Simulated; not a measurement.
# Charge state 0 of V_O in ZrO2 (P2_1/c), part 2 of 2

Aim: the structure, spin and electronic states of V_O in ZrO2 (P2_1/c) with charge 0. The model is a cell of 192 host atoms with 1 O taken out.

Plane-wave PAW DFT, PBEsol; relaxation and single points of a defect supercell.

So far: Set-up; Geometry, PBEsol; Single point.

## 4. Levels and charges at this geometry

Level of this step: plane-wave PAW DFT, PBEsol; single point of a supercell; PAW set soft_1.

The energy is taken again at one point at (¼, ¼, ¼), on the same structure. This run also reports how far each state near the gap is spread.

The sampling is now one point at (¼, ¼, ¼).

q0.quarter/input.yaml

```yaml
crystal:
  checkpoint: "../q0.relax.run"
  host: checkpoint
basis:
  ecutwfc: 420
  xc_grid: 2
hamiltonian:
  xc: pbesol
  pseudopotentials: { kind: paw, paw: { folder: soft_1 }, xc_functional: pbe }
kpoints:
  mp_grid: { grid: [1, 1, 1], shift: [0.25, 0.25, 0.25] }
scf:
  occupations: { method: fixed }
  max_iter: 100
output:
  forces: true
  charged_corrections:
    epsilon: [[5.4, 0.0, 0.17], [0.0, 5.46, 0.0], [0.17, 0.0, 5.07]]
    static_epsilon: [[23.33, 0.0, 1.23], [0.0, 21.49, 0.0], [1.23, 0.0, 17.1]]
    defect_position: [0.483723, 0.43695, 0.598039]
  eigenvalues: true
  eigenstates: { localisation: true }
checkpoint:
  read: "../q0.relax.run"
  write: "../q0.quarter.run"
  compress: false
  write_wavefunctions: false
  write_every: 100000
```

The run is started by

```
$ dft run input.yaml --threads 32 --pin off --max-ram 84787MiB --backend cuda --events-out ev --progress --plain --runs-dir out --max-vram 78GiB
```

Numbers of over 12 decimals in the logs are rounded to 6 here.

What it wrote:

```text
[...]
GPU FFT provider: cuFFT
GPU libraries: cuBLAS 13.8.1, cuFFT 12.4.0, cuSOLVER 12.3.2
[...]
Crystal: 191 atoms, lattice volume = 2232.613 Å³
Basis set: ecut = 420 eV, 43657 PW (Γ), exchange–correlation on 200×180×200 points (8 copies of the dense FFT grid, shifted against one another)
Bands: 956, of which v1, the nominal top of the filled ones, is band 765 counted from 1 (764 counted from 0)
Symmetry: 1 space group operations
[...]
k-points: 1
[...]
GPU buffer pool allocated for 900000 grid points (all kernels)
[...]
iter 1 solved again at ethr=2.51e-8 eV; its pass at ethr=3.10e-3 eV (dr2=3.85e-4 eV) is discarded
[...]
SCF iter   5: F=-335806.975704 eV  HF=-335806.975704 eV  |Δ(HF+E_count)|=   3.38e-8  Δρ=1.03e-6  dr2=2.39e-8  Hψ=4489
SCF 1 converged in 5 iterations: F = -335806.975704 eV  dr2 = 2.39e-8
[...]
SCF converged after 5 iterations
Free energy (F): -335806.975704 eV
[...]
Internal energy: -335806.975704 eV  (E = F + TS)
E sigma→0 (E₀):  -335806.975704 eV
Fermi energy:    13.264423 eV
[...]
--- Forces (eV/Å), atoms counted from 1 ---
  atom   1  Zr     0.00062808    -0.00126080    -0.00035724
  atom   2  Zr    -0.00168267     0.00119337    -0.00249858
  [... 4 atoms left out ...]
  [... 185 more lines of this table ...]
  max |Σ_I F_I| component: 4.55e-5 eV/Å
--- Band table (eV) ---
[...]
```

Elapsed: 4.6 s, on 1 × NVIDIA GB200 with 32 threads of Arm Neoverse V2, shared host; peak memory 2.2 GiB; 50 s of CPU time.

In the SCF lines HF is the Harris–Foulkes energy and dr2 the Hartree energy of the density residual, in eV; the loop may stop once dr2 is under the threshold and the program's other checks hold. Hψ counts applications of the Hamiltonian.

Under PBEsol at one point at (¼, ¼, ¼) the largest force component on this structure is 0.02 eV/Å.

States next to the filling edge at the first k-point, on the run's own zero (eigenstates.tsv). The participation number counts the atoms that a state is spread over, of 191; bands count from 0.

```
spin  band  energy (eV)  occupation  participation  largest share on  share
both   759       10.125        2.00           75.4               O58   0.03
both   760       10.155        2.00           48.9               O57   0.05
both   761       10.200        2.00           52.4              O118   0.03
both   762       10.294        2.00           46.6               O70   0.04
both   763       10.364        2.00           51.5               O80   0.03
both   764       13.264        2.00            7.6              Zr96   0.21
both   765       14.067        0.00          135.9              Zr30   0.01
both   766       14.166        0.00          113.4              Zr30   0.02
both   767       14.181        0.00          112.0              Zr96   0.03
both   768       14.244        0.00           58.7              Zr30   0.09
both   769       14.325        0.00          100.3              Zr96   0.03
```

Under PBEsol at one point at (¼, ¼, ¼), the highest filled state is spread over 8 of 191 atoms, and the lowest empty one, 0.80 eV above it, is spread over 136 of 191 atoms.

## 5. Single point on the relaxed structure

Defect states can disperse in a cell of this size, so the energy is taken again at a 2×2×2 shifted mesh, on the relaxed structure.

The sampling is now a 2×2×2 shifted mesh.

q0.mesh/input.yaml, as its differences from q0.quarter/input.yaml of step 4:

```diff
@@ -10,3 +10,3 @@
 kpoints:
-  mp_grid: { grid: [1, 1, 1], shift: [0.25, 0.25, 0.25] }
+  mp_grid: { grid: [2, 2, 2], shift: [0.5, 0.5, 0.5] }
 scf:
@@ -21,6 +21,5 @@
   eigenvalues: true
-  eigenstates: { localisation: true }
 checkpoint:
   read: "../q0.relax.run"
-  write: "../q0.quarter.run"
+  write: "../q0.mesh.run"
   compress: false
```

What it wrote:

```text
[...]
GPU FFT provider: cuFFT
GPU libraries: cuBLAS 13.8.1, cuFFT 12.4.0, cuSOLVER 12.3.2
[...]
Crystal: 191 atoms, lattice volume = 2232.613 Å³
Basis set: ecut = 420 eV, 43657 PW (Γ), exchange–correlation on 200×180×200 points (8 copies of the dense FFT grid, shifted against one another)
Bands: 956, of which v1, the nominal top of the filled ones, is band 765 counted from 1 (764 counted from 0)
Symmetry: 1 space group operations
[...]
k-points: 4 of 8 (time reversal used)
[...]
GPU buffer pool allocated for 900000 grid points (all kernels)
[...]
SCF iter   5: F=-335806.953199 eV  HF=-335806.953199 eV  |Δ(HF+E_count)|=   7.49e-8  Δρ=1.89e-6  dr2=7.51e-8  Hψ=18070
SCF 1 converged in 5 iterations: F = -335806.953199 eV  dr2 = 7.51e-8
[...]
SCF converged after 5 iterations
Free energy (F): -335806.953199 eV
[...]
Internal energy: -335806.953199 eV  (E = F + TS)
E sigma→0 (E₀):  -335806.953199 eV
Fermi energy:    13.262380 eV
[...]
--- Forces (eV/Å), atoms counted from 1 ---
  atom   1  Zr    -0.00177719    -0.00041214    -0.00234120
  atom   2  Zr    -0.00638824     0.00156180    -0.00319633
  [... 4 atoms left out ...]
  [... 185 more lines of this table ...]
  max |Σ_I F_I| component: 7.05e-5 eV/Å
--- Band table (eV) ---
[...]
```

Elapsed: 5.8 s, on 1 × NVIDIA GB200 with 32 threads; peak memory 2 GiB.

Under PBEsol at a 2×2×2 shifted mesh the largest force component on this structure is 0.01 eV/Å. Filled and empty levels lie 0.78 eV apart.

## 6. Outcome

```
charge                                                                 : 0
total moment                                                           : none, the run has no spin polarisation
energy gained in the first finished relaxation of this state as set up : 2.72 eV, from the randomly displaced start
largest displacement from the ideal sites                              : 0.09 Å
atoms nearest to the centre                                            : Zr 2.02, Zr 2.06, Zr 2.17, O 2.46, O 2.53, O 2.73, O 2.77, O 2.77, O 2.78 Å
highest filled state at the first k-point                              : spread over 8 of 191 atoms
lowest empty state at the first k-point                                : 0.80 eV above it, spread over 136 of 191 atoms
```

What this shows: At charge 0 the cell relaxes by 2.72 eV from its start (a figure that depends in part on that start) in its first finished relaxation; after the last one (PBEsol) atoms stand up to 0.09 Å from the ideal sites; at the first k-point the highest filled state is spread over 8 of 191 atoms and the lowest empty one lies 0.80 eV above it. place-levels (PBEsol) holds charge 0 at 0 μB, and puts (+1/0) at 3.03 eV above the valence top, with a gap of 3.60 eV. The energy fell by 2.720 eV from the randomly displaced start; against the sites as typed, O140 ends farthest off, by 0.09 Å, once the mean shift is taken out. Keep in mind: PBEsol makes the gap too small and tends to spread out bound carriers.

[Logs are printed without paths, hosts, clocks, repeated set-up lines and the standing remarks that a program may print on its own settings, such as how far it seeks lower states.]

[Hosts, paths, dates, database ids (printed as entryN), source tags and the programs' standing remarks are cut or masked in the printed files.]

[A defect's name tells the site on which it was built; relaxed atoms can leave that site.]

[For some hosts the program warned that the k-mesh of the response run may be too coarse for force constants and the static dielectric constant; such warnings are not shown here.]
